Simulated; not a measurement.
# Deformation potentials of SiO2 (Quartz) by GW

Does the cheap functional get the change of gap under strain right for SiO2 (Quartz)?

Main program and level: unnamed code; a semilocal functional, HSE06 and G0W0, plane waves, PAW.

Most raw output is cut from this account.

## (1) Starting point

It takes space group P3_121 (No. 152, trigonal). Conventional cell: a = 4.916 Å, b = 4.916 Å, c = 5.409 Å, α = 90.00°, β = 90.00°, γ = 120.00°. Nearest to Si lie 4 O at 1.61 Å. Nearest to O lie 2 Si at 1.61 Å. Farther neighbours and most contacts between anions are not listed.

Structure file:

```cif
data_structure
_symmetry_space_group_name_H-M 'P3_121'
_symmetry_Int_Tables_number 152
_cell_length_a 4.9158
_cell_length_b 4.9158
_cell_length_c 5.4091
_cell_angle_alpha 90.000
_cell_angle_beta 90.000
_cell_angle_gamma 120.000
_cell_volume 113.20
loop_
_atom_site_label
_atom_site_type_symbol
_atom_site_symmetry_multiplicity
_atom_site_Wyckoff_symbol
_atom_site_fract_x
_atom_site_fract_y
_atom_site_fract_z
_atom_site_occupancy
Si1 Si 3 a 0.53030 0.00000 0.33333 1
O1 O 6 c 0.14620 0.41420 0.88100 1
```

The start is a cell from the Crystallography Open Database.

## (2) Unstrained: relaxing the ions

Gaps follow bond lengths, so the structure is brought to rest first.

This step: DFT, PBE, plane waves, PAW; PAW set soft_1.

input.yaml reads:

```yaml
crystal:
  lattice:
    - [4.9158, 0.0, 0.0]
    - [-2.4579, 4.2572076799, 0.0]
    - [0.0, 0.0, 5.4091]
  atoms:
    - { symbol: Si, position: [0.5303, 0.0, 0.3333333333] }
    - { symbol: Si, position: [0.0, 0.5303, 0.6666666667] }
    - { symbol: Si, position: [0.4697, 0.4697, 0.0] }
    - { symbol: O, position: [0.1462, 0.4142, 0.881] }
    - { symbol: O, position: [0.5858, 0.732, 0.2143333333] }
    - { symbol: O, position: [0.268, 0.8538, 0.5476666667] }
    - { symbol: O, position: [0.4142, 0.1462, 0.119] }
    - { symbol: O, position: [0.732, 0.5858, 0.7856666667] }
    - { symbol: O, position: [0.8538, 0.268, 0.4523333333] }
kpoints:
  mp_grid: { grid: [6, 6, 4] }
hamiltonian:
  xc: pbe
  pseudopotentials: { kind: paw, paw: { folder: soft_1 } }
scf:
  occupations: { method: fermi_dirac, width: 0.02 }
relax:
  f_tol: 0.01
output:
  write_density: true
  write_potential: true
  elf: true
  volumetric_format: npy
```

Command:

```
$ dft run input.yaml --threads 4 --pin off --max-ram 138240MiB --backend cuda --events-out ev --progress --plain --runs-dir out --devices 1 --max-vram 26GiB
```

Run time: 11 s. Hardware: 1 × NVIDIA H100 80GB HBM3 (shared by 3 runs) with 4 threads of AMD EPYC 7R13 (Zen 3), shared host; peak memory 0.97 GiB.

Relaxation path:

| step | energy less that of the first step (eV) | largest force component (eV/Å) |
| --- | --- | --- |
| 1 | 0.0000 | 0.3515 |
| 2 | -0.0183 | 0.2765 |
| 3 | -0.0470 | 0.3592 |
| 4 | -0.0558 | 0.0164 |
| 5 | -0.0558 | 0.0165 |
| 6 | -0.0559 | 0.0067 |

Forces are held to the 6 operations that the run works with; a distortion that breaks them can't arise in this run.

The atoms that moved most (Å):

| atom | dx | dy | dz | length |
| --- | --- | --- | --- | --- |
| O5 | 0.036 | -0.027 | 0.034 | 0.057 |
| O8 | -0.041 | 0.018 | -0.034 | 0.057 |
| O4 | -0.041 | -0.018 | 0.034 | 0.057 |
| O7 | 0.005 | -0.045 | -0.034 | 0.057 |
| O6 | 0.005 | 0.045 | 0.034 | 0.057 |
| O9 | 0.036 | 0.027 | -0.034 | 0.057 |
| Si2 | -0.010 | 0.017 | 0.000 | 0.019 |
| Si1 | 0.019 | 0.000 | 0.000 | 0.019 |

## (3) Unstrained: PBE

input.yaml reads:

```yaml
crystal:
  lattice:
    - [4.9158, 0.0, 0.0]
    - [-2.4579, 4.2572076799, 0.0]
    - [0.0, 0.0, 5.4091]
  atoms:
    - { symbol: Si, position: [0.5342609529, 0.0, 0.3333333333] }
    - { symbol: Si, position: [0.0, 0.5342609529, 0.6666666667] }
    - { symbol: Si, position: [0.4657390471, 0.4657390471, 0.0] }
    - { symbol: O, position: [0.1356863915, 0.4100496288, 0.8873263079] }
    - { symbol: O, position: [0.5899503712, 0.7256367627, 0.2206596412] }
    - { symbol: O, position: [0.2743632373, 0.8643136085, 0.5539929746] }
    - { symbol: O, position: [0.4100496288, 0.1356863915, 0.1126736921] }
    - { symbol: O, position: [0.7256367627, 0.5899503712, 0.7793403588] }
    - { symbol: O, position: [0.8643136085, 0.2743632373, 0.4460070254] }
kpoints:
  mp_grid: { grid: [6, 6, 4] }
  band_path:
    path:
      - [0.0, 0.0, 0.0]
      - [0.5, 0.0, 0.0]
      - [0.33333333, 0.33333333, 0.0]
      - [0.0, 0.0, 0.5]
      - [0.5, 0.0, 0.5]
      - [0.33333333, 0.33333333, 0.5]
      - [0.0, 0.0, 0.05]
    npoints: 1
hamiltonian:
  xc: pbe
  pseudopotentials: { kind: paw, paw: { folder: soft_1 } }
scf:
  occupations: { method: fermi_dirac, width: 0.02 }
  n_extra_bands: 7
output:
  eigenvalues: true
  forces: true
  stress: true
  write_density: true
  write_potential: true
  elf: true
  volumetric_format: npy
```

It took 9.6 s on 1 × NVIDIA H100 80GB HBM3 (shared by 3 runs) with 4 threads; peak memory 0.92 GiB; 4 s of CPU time.

Numbers from this step:

```
pressure             : 2.281 GPa
gap                  : 5.846 eV
valence top at       : K
conduction bottom at : Γ
least direct gap     : 6.113 eV
```

The gap is indirect, with the least direct gap 0.27 eV higher.

## (4) Unstrained: G0W0

G0W0 replaces the xc potential by the self-energy, built once from these orbitals. Only a window of levels is corrected, while the sums run over the empty bands that the input names. This step takes PAW set soft_1 files.

This step: G0W0 on PBE, plane waves, PAW; PAW set soft_1.

input.yaml, the sections that differ from step 3:

```yaml
kpoints:
  mp_grid: { grid: [6, 6, 2] }
scf:
  occupations: { method: fixed }
gw:
  n_empty_bands: 425
  ecut_chi: 140
  qp_bands: [v3, c3]
  qp_kpoints: band_edges
  screening: { model: contour_deformation }
# crystal, hamiltonian: as in step 3
# output: removed
```

The job ended after 33 s (1 × NVIDIA H100 80GB HBM3 (shared by 3 runs) with 4 threads; peak memory 1.7 GiB; 41 s of CPU time).

Numbers from this step:

* bands summed: 449
* RPA ε∞ on this mesh (eigenvalues): 2.383, 2.383, 2.417
* plane waves in the screening matrix: 419
* q-points in the mesh: 72
* G0W0 gap on the mesh: 8.770 eV
* k of the valence top: 0.3333, 0.3333, 0
* k of the conduction bottom: 0, 0, 0
* starting gap on the mesh: 5.846 eV
* Z at the valence top: 0.8044
* Z at the conduction bottom: 0.8628
* least direct G0W0 gap on the computed points: 9.099 eV

The gap on the mesh goes from 5.85 eV to 8.77 eV, a correction of +2.92 eV. Between the two edge states, bare exchange in place of the xc potential would open the gap by 10.59 eV, and correlation takes back 7.67 eV.

## (5) Unstrained: HSE06

HSE06 mixes in a quarter of exact exchange at short range. Exchange couples all pairs of k points, which makes a full band path dear, so levels are read on the mesh and at chosen points.

This step: DFT, HSE06, plane waves, PAW; PAW set soft_1.

Edit input.yaml of step 4 so:

```diff
@@ -17,4 +17,14 @@
   mp_grid: { grid: [6, 6, 2] }
+  band_path:
+    path:
+      - [0.0, 0.0, 0.0]
+      - [0.5, 0.0, 0.0]
+      - [0.33333333, 0.33333333, 0.0]
+      - [0.0, 0.0, 0.5]
+      - [0.5, 0.0, 0.5]
+      - [0.33333333, 0.33333333, 0.5]
+      - [0.0, 0.0, 0.05]
+    npoints: 1
 hamiltonian:
-  xc: pbe
+  xc: hse06
   pseudopotentials: { kind: paw, paw: { folder: soft_1 } }
@@ -22,7 +32,4 @@
   occupations: { method: fixed }
-gw:
-  n_empty_bands: 425
-  ecut_chi: 140
-  qp_bands: [v3, c3]
-  qp_kpoints: band_edges
-  screening: { model: contour_deformation }
+  n_extra_bands: 7
+output:
+  eigenvalues: true
```

Wall time 28 s (1 × NVIDIA H100 80GB HBM3 (shared by 3 runs) with 4 threads); peak memory 1.4 GiB.

This step gave:

- gap: 7.695 eV
- valence top at: K
- conduction bottom at: Γ
- least direct gap: 7.972 eV
- exact-exchange fraction: 0.25

The gap stands +1.85 eV against PBE.

## (6) Hydrostatic -0.5 %: relaxing the ions

This step: DFT, PBE, plane waves, PAW; PAW set soft_1.

The cell differs from the one that the last finished run ended in (a 4.916 → 4.891 Å, b 4.916 → 4.891 Å, c 5.409 → 5.382 Å).

input.yaml reads:

```yaml
crystal:
  lattice:
    - [4.891221, 0.0, 0.0]
    - [-2.4456105, 4.2359216415, 0.0]
    - [0.0, 0.0, 5.3820545]
  atoms:
    - { symbol: Si, position: [0.5342609529, 0.0, 0.3333333333] }
    - { symbol: Si, position: [0.0, 0.5342609529, 0.6666666667] }
    - { symbol: Si, position: [0.4657390471, 0.4657390471, 0.0] }
    - { symbol: O, position: [0.1356863915, 0.4100496288, 0.8873263079] }
    - { symbol: O, position: [0.5899503712, 0.7256367627, 0.2206596412] }
    - { symbol: O, position: [0.2743632373, 0.8643136085, 0.5539929746] }
    - { symbol: O, position: [0.4100496288, 0.1356863915, 0.1126736921] }
    - { symbol: O, position: [0.7256367627, 0.5899503712, 0.7793403588] }
    - { symbol: O, position: [0.8643136085, 0.2743632373, 0.4460070254] }
kpoints:
  mp_grid: { grid: [6, 6, 4] }
hamiltonian:
  xc: pbe
  pseudopotentials: { kind: paw, paw: { folder: soft_1 } }
scf:
  occupations: { method: fermi_dirac, width: 0.02 }
relax:
  f_tol: 0.01
```

Elapsed: 11 s, on 1 × NVIDIA H100 80GB HBM3 (shared by 3 runs) with 4 threads; peak memory 0.94 GiB.

Relaxation path:

| step | energy less that of the first step (eV) | largest force component (eV/Å) |
| --- | --- | --- |
| 1 | 0.0000 | 0.1481 |
| 2 | -0.0043 | 0.1110 |
| 3 | -0.0084 | 0.2467 |
| 4 | -0.0119 | 0.0102 |
| 5 | -0.0119 | 0.0102 |
| 6 | -0.0119 | 0.0020 |

The run keeps the 6 symmetry operations that it works with, so distortions that break them were not tested.

The atoms that moved most (Å):

| atom | dx | dy | dz | length |
| --- | --- | --- | --- | --- |
| O8 | -0.020 | 0.005 | -0.016 | 0.027 |
| O7 | 0.006 | -0.020 | -0.016 | 0.027 |
| O5 | 0.015 | -0.015 | 0.016 | 0.027 |
| O6 | 0.006 | 0.020 | 0.016 | 0.027 |
| O4 | -0.020 | -0.005 | 0.016 | 0.027 |
| O9 | 0.015 | 0.015 | -0.016 | 0.027 |
| Si3 | -0.005 | -0.009 | 0.000 | 0.011 |
| Si1 | 0.011 | 0.000 | 0.000 | 0.011 |

## (7) Hydrostatic -0.5 %: PBE

input.yaml reads:

```yaml
crystal:
  lattice:
    - [4.891221, 0.0, 0.0]
    - [-2.4456105, 4.2359216415, 0.0]
    - [0.0, 0.0, 5.3820545]
  atoms:
    - { symbol: Si, position: [0.5364375649, 0.0, 0.3333333333] }
    - { symbol: Si, position: [0.0, 0.5364375649, 0.6666666667] }
    - { symbol: Si, position: [0.4635624351, 0.4635624351, 0.0] }
    - { symbol: O, position: [0.1309038104, 0.4088492509, 0.8903304555] }
    - { symbol: O, position: [0.5911507491, 0.7220545595, 0.2236637888] }
    - { symbol: O, position: [0.2779454405, 0.8690961896, 0.5569971221] }
    - { symbol: O, position: [0.4088492509, 0.1309038104, 0.1096695445] }
    - { symbol: O, position: [0.7220545595, 0.5911507491, 0.7763362112] }
    - { symbol: O, position: [0.8690961896, 0.2779454405, 0.4430028779] }
kpoints:
  mp_grid: { grid: [6, 6, 4] }
  band_path:
    path:
      - [0.0, 0.0, 0.0]
      - [0.5, 0.0, 0.0]
      - [0.33333333, 0.33333333, 0.0]
      - [0.0, 0.0, 0.5]
      - [0.5, 0.0, 0.5]
      - [0.33333333, 0.33333333, 0.5]
      - [0.0, 0.0, 0.05]
    npoints: 1
hamiltonian:
  xc: pbe
  pseudopotentials: { kind: paw, paw: { folder: soft_1 } }
scf:
  occupations: { method: fermi_dirac, width: 0.02 }
  n_extra_bands: 7
output:
  eigenvalues: true
  forces: true
  stress: true
```

The job ended after 7.4 s (1 × NVIDIA H100 80GB HBM3 (shared by 3 runs) with 4 threads; peak memory 0.91 GiB).

This step gave:

```
pressure             : 2.987 GPa
gap                  : 5.889 eV
valence top at       : K
conduction bottom at : Γ
least direct gap     : 6.147 eV
```

The gap is indirect, with the least direct gap 0.26 eV higher.

## (8) Hydrostatic -0.5 %: G0W0

This step: G0W0 on PBE, plane waves, PAW; PAW set soft_1.

input.yaml, the sections that differ from step 7:

```yaml
kpoints:
  mp_grid: { grid: [6, 6, 2] }
scf:
  occupations: { method: fixed }
gw:
  n_empty_bands: 425
  ecut_chi: 140
  qp_bands: [v3, c3]
  qp_kpoints: band_edges
  screening: { model: contour_deformation }
# crystal, hamiltonian: as in step 7
# output: removed
```

It took 37 s on 1 × NVIDIA H100 80GB HBM3 (shared by 3 runs) with 4 threads; peak memory 1.7 GiB; 46 s of CPU time.

This step gave:

| Property | Result |
| --- | --- |
| bands summed | 449 |
| RPA ε∞ on this mesh (eigenvalues) | 2.401, 2.401, 2.435 |
| plane waves in the screening matrix | 419 |
| G0W0 gap on the mesh | 8.811 eV |
| k of the valence top | 0.3333, 0.3333, 0 |
| k of the conduction bottom | 0, 0, 0 |
| starting gap on the mesh | 5.889 eV |
| least direct G0W0 gap on the computed points | 9.125 eV |

The gap on the mesh goes from 5.89 eV to 8.81 eV, a correction of +2.92 eV. Between the two edge states, bare exchange in place of the xc potential would open the gap by 10.62 eV, and correlation takes back 7.70 eV.

## (9) Hydrostatic -0.5 %: HSE06

This step: DFT, HSE06, plane waves, PAW; PAW set soft_1.

Edit input.yaml of step 8 so:

```diff
@@ -17,4 +17,14 @@
   mp_grid: { grid: [6, 6, 2] }
+  band_path:
+    path:
+      - [0.0, 0.0, 0.0]
+      - [0.5, 0.0, 0.0]
+      - [0.33333333, 0.33333333, 0.0]
+      - [0.0, 0.0, 0.5]
+      - [0.5, 0.0, 0.5]
+      - [0.33333333, 0.33333333, 0.5]
+      - [0.0, 0.0, 0.05]
+    npoints: 1
 hamiltonian:
-  xc: pbe
+  xc: hse06
   pseudopotentials: { kind: paw, paw: { folder: soft_1 } }
@@ -22,7 +32,4 @@
   occupations: { method: fixed }
-gw:
-  n_empty_bands: 425
-  ecut_chi: 140
-  qp_bands: [v3, c3]
-  qp_kpoints: band_edges
-  screening: { model: contour_deformation }
+  n_extra_bands: 7
+output:
+  eigenvalues: true
```

Wall time 32 s (1 × NVIDIA H100 80GB HBM3 (shared by 3 runs) with 4 threads); peak memory 1.4 GiB.

This step gave:

```yaml
gap: 7.744 eV
valence_top_at: K
conduction_bottom_at: Γ
least_direct_gap: 8.012 eV
```

The gap stands +1.86 eV against PBE.

## (10) Hydrostatic +1.5 %: relaxing the ions

This step: DFT, PBE, plane waves, PAW; PAW set soft_1.

The cell differs from the one that the last finished run ended in (a 4.891 → 4.990 Å, b 4.891 → 4.990 Å, c 5.382 → 5.490 Å).

input.yaml reads:

```yaml
crystal:
  lattice:
    - [4.989537, 0.0, 0.0]
    - [-2.4947685, 4.3210657951, 0.0]
    - [0.0, 0.0, 5.4902365]
  atoms:
    - { symbol: Si, position: [0.5342609529, 0.0, 0.3333333333] }
    - { symbol: Si, position: [0.0, 0.5342609529, 0.6666666667] }
    - { symbol: Si, position: [0.4657390471, 0.4657390471, 0.0] }
    - { symbol: O, position: [0.1356863915, 0.4100496288, 0.8873263079] }
    - { symbol: O, position: [0.5899503712, 0.7256367627, 0.2206596412] }
    - { symbol: O, position: [0.2743632373, 0.8643136085, 0.5539929746] }
    - { symbol: O, position: [0.4100496288, 0.1356863915, 0.1126736921] }
    - { symbol: O, position: [0.7256367627, 0.5899503712, 0.7793403588] }
    - { symbol: O, position: [0.8643136085, 0.2743632373, 0.4460070254] }
kpoints:
  mp_grid: { grid: [6, 6, 4] }
hamiltonian:
  xc: pbe
  pseudopotentials: { kind: paw, paw: { folder: soft_1 } }
scf:
  occupations: { method: fermi_dirac, width: 0.02 }
relax:
  f_tol: 0.01
```

Elapsed: 15 s, on 1 × NVIDIA H100 80GB HBM3 (shared by 3 runs) with 4 threads; peak memory 0.95 GiB.

Relaxation path:

| step | energy less that of the first step (eV) | largest force component (eV/Å) |
| --- | --- | --- |
| 1 | 0.0000 | 0.4038 |
| 2 | -0.0388 | 0.2911 |
| 3 | -0.0718 | 0.6897 |
| 4 | -0.0719 | 0.4971 |
| 5 | -0.1034 | 0.0293 |
| 6 | -0.1034 | 0.0293 |
| 7 | -0.1037 | 0.0114 |
| 8 | -0.1037 | 0.0002 |

Forces are held to the 6 operations that the run works with; a distortion that breaks them can't arise in this run.

The atoms that moved most (Å):

| atom | dx | dy | dz | length |
| --- | --- | --- | --- | --- |
| O4 | 0.073 | 0.014 | -0.058 | 0.094 |
| O6 | -0.024 | -0.070 | -0.058 | 0.094 |
| O7 | -0.024 | 0.070 | 0.058 | 0.094 |
| O5 | -0.048 | 0.056 | -0.058 | 0.094 |
| O9 | -0.048 | -0.056 | 0.058 | 0.094 |
| O8 | 0.073 | -0.014 | 0.058 | 0.094 |
| Si2 | 0.019 | -0.033 | 0.000 | 0.038 |
| Si3 | 0.019 | 0.033 | 0.000 | 0.038 |

## (11) Hydrostatic +1.5 %: PBE

input.yaml reads:

```yaml
crystal:
  lattice:
    - [4.989537, 0.0, 0.0]
    - [-2.4947685, 4.3210657951, 0.0]
    - [0.0, 0.0, 5.4902365]
  atoms:
    - { symbol: Si, position: [0.5265855433, 0.0, 0.3333333333] }
    - { symbol: Si, position: [0.0, 0.5265855433, 0.6666666667] }
    - { symbol: Si, position: [0.4734144567, 0.4734144567, 0.0] }
    - { symbol: O, position: [0.1518561718, 0.4133187587, 0.8767137879] }
    - { symbol: O, position: [0.5866812413, 0.7385374131, 0.2100471213] }
    - { symbol: O, position: [0.2614625869, 0.8481438282, 0.5433804546] }
    - { symbol: O, position: [0.4133187587, 0.1518561718, 0.1232862121] }
    - { symbol: O, position: [0.7385374131, 0.5866812413, 0.7899528787] }
    - { symbol: O, position: [0.8481438282, 0.2614625869, 0.4566195454] }
kpoints:
  mp_grid: { grid: [6, 6, 4] }
  band_path:
    path:
      - [0.0, 0.0, 0.0]
      - [0.5, 0.0, 0.0]
      - [0.33333333, 0.33333333, 0.0]
      - [0.0, 0.0, 0.5]
      - [0.5, 0.0, 0.5]
      - [0.33333333, 0.33333333, 0.5]
      - [0.0, 0.0, 0.05]
    npoints: 1
hamiltonian:
  xc: pbe
  pseudopotentials: { kind: paw, paw: { folder: soft_1 } }
scf:
  occupations: { method: fermi_dirac, width: 0.02 }
  n_extra_bands: 7
output:
  eigenvalues: true
  forces: true
  stress: true
```

The job ended after 8.3 s (1 × NVIDIA H100 80GB HBM3 (shared by 3 runs) with 4 threads; peak memory 0.91 GiB; 4.2 s of CPU time).

Numbers from this step:

| Quantity | Value |
| --- | --- |
| pressure | 0.5430 GPa |
| gap | 5.726 eV |
| valence top at | K |
| conduction bottom at | Γ |
| least direct gap | 6.015 eV |

The gap is indirect, with the least direct gap 0.29 eV higher.

## (12) Hydrostatic +1.5 %: G0W0

This step: G0W0 on PBE, plane waves, PAW; PAW set soft_1.

input.yaml, the sections that differ from step 11:

```yaml
kpoints:
  mp_grid: { grid: [6, 6, 2] }
scf:
  occupations: { method: fixed }
gw:
  n_empty_bands: 425
  ecut_chi: 140
  qp_bands: [v3, c3]
  qp_kpoints: band_edges
  screening: { model: contour_deformation }
# crystal, hamiltonian: as in step 11
# output: removed
```

Elapsed: 37 s, on 1 × NVIDIA H100 80GB HBM3 (shared by 3 runs) with 4 threads; peak memory 1.8 GiB.

Numbers from this step:

* bands summed: 449
* RPA ε∞ on this mesh (eigenvalues): 2.329, 2.329, 2.361
* plane waves in the screening matrix: 443
* G0W0 gap on the mesh: 8.653 eV
* k of the valence top: 0.3333, 0.3333, 0
* k of the conduction bottom: 0, 0, 0
* starting gap on the mesh: 5.727 eV
* least direct G0W0 gap on the computed points: 9.029 eV

The gap on the mesh goes from 5.73 eV to 8.65 eV, a correction of +2.93 eV. Between the two edge states, bare exchange in place of the xc potential would open the gap by 10.50 eV, and correlation takes back 7.57 eV.

## (13) Hydrostatic +1.5 %: HSE06

This step: DFT, HSE06, plane waves, PAW; PAW set soft_1.

Edit input.yaml of step 12 so:

```diff
@@ -17,4 +17,14 @@
   mp_grid: { grid: [6, 6, 2] }
+  band_path:
+    path:
+      - [0.0, 0.0, 0.0]
+      - [0.5, 0.0, 0.0]
+      - [0.33333333, 0.33333333, 0.0]
+      - [0.0, 0.0, 0.5]
+      - [0.5, 0.0, 0.5]
+      - [0.33333333, 0.33333333, 0.5]
+      - [0.0, 0.0, 0.05]
+    npoints: 1
 hamiltonian:
-  xc: pbe
+  xc: hse06
   pseudopotentials: { kind: paw, paw: { folder: soft_1 } }
@@ -22,7 +32,4 @@
   occupations: { method: fixed }
-gw:
-  n_empty_bands: 425
-  ecut_chi: 140
-  qp_bands: [v3, c3]
-  qp_kpoints: band_edges
-  screening: { model: contour_deformation }
+  n_extra_bands: 7
+output:
+  eigenvalues: true
```

It took 29 s on 1 × NVIDIA H100 80GB HBM3 (shared by 3 runs) with 4 threads; peak memory 1.4 GiB.

Numbers from this step:

```
gap                  : 7.557 eV
valence top at       : K
conduction bottom at : Γ
least direct gap     : 7.855 eV
```

The gap stands +1.83 eV against PBE.

(Part 1 of 3 ends here.)

[Paths, hosts, dates, memory and timing lines, banners, echoed tables and standing remarks are left out of the program output.]

[Logs are printed without paths, hosts, clocks, repeated set-up lines and the standing remarks that a program may print on its own settings, such as how far it seeks lower states.]

[Runs of the session that timed out or met a known fault of the program may be left out.]

[Cells called generated may have been cut or substituted from an entry of the Crystallography Open Database or the Materials Project.]

[Hosts, paths, dates, database ids (printed as entryN), source tags and the programs' standing remarks are cut or masked in the printed files.]
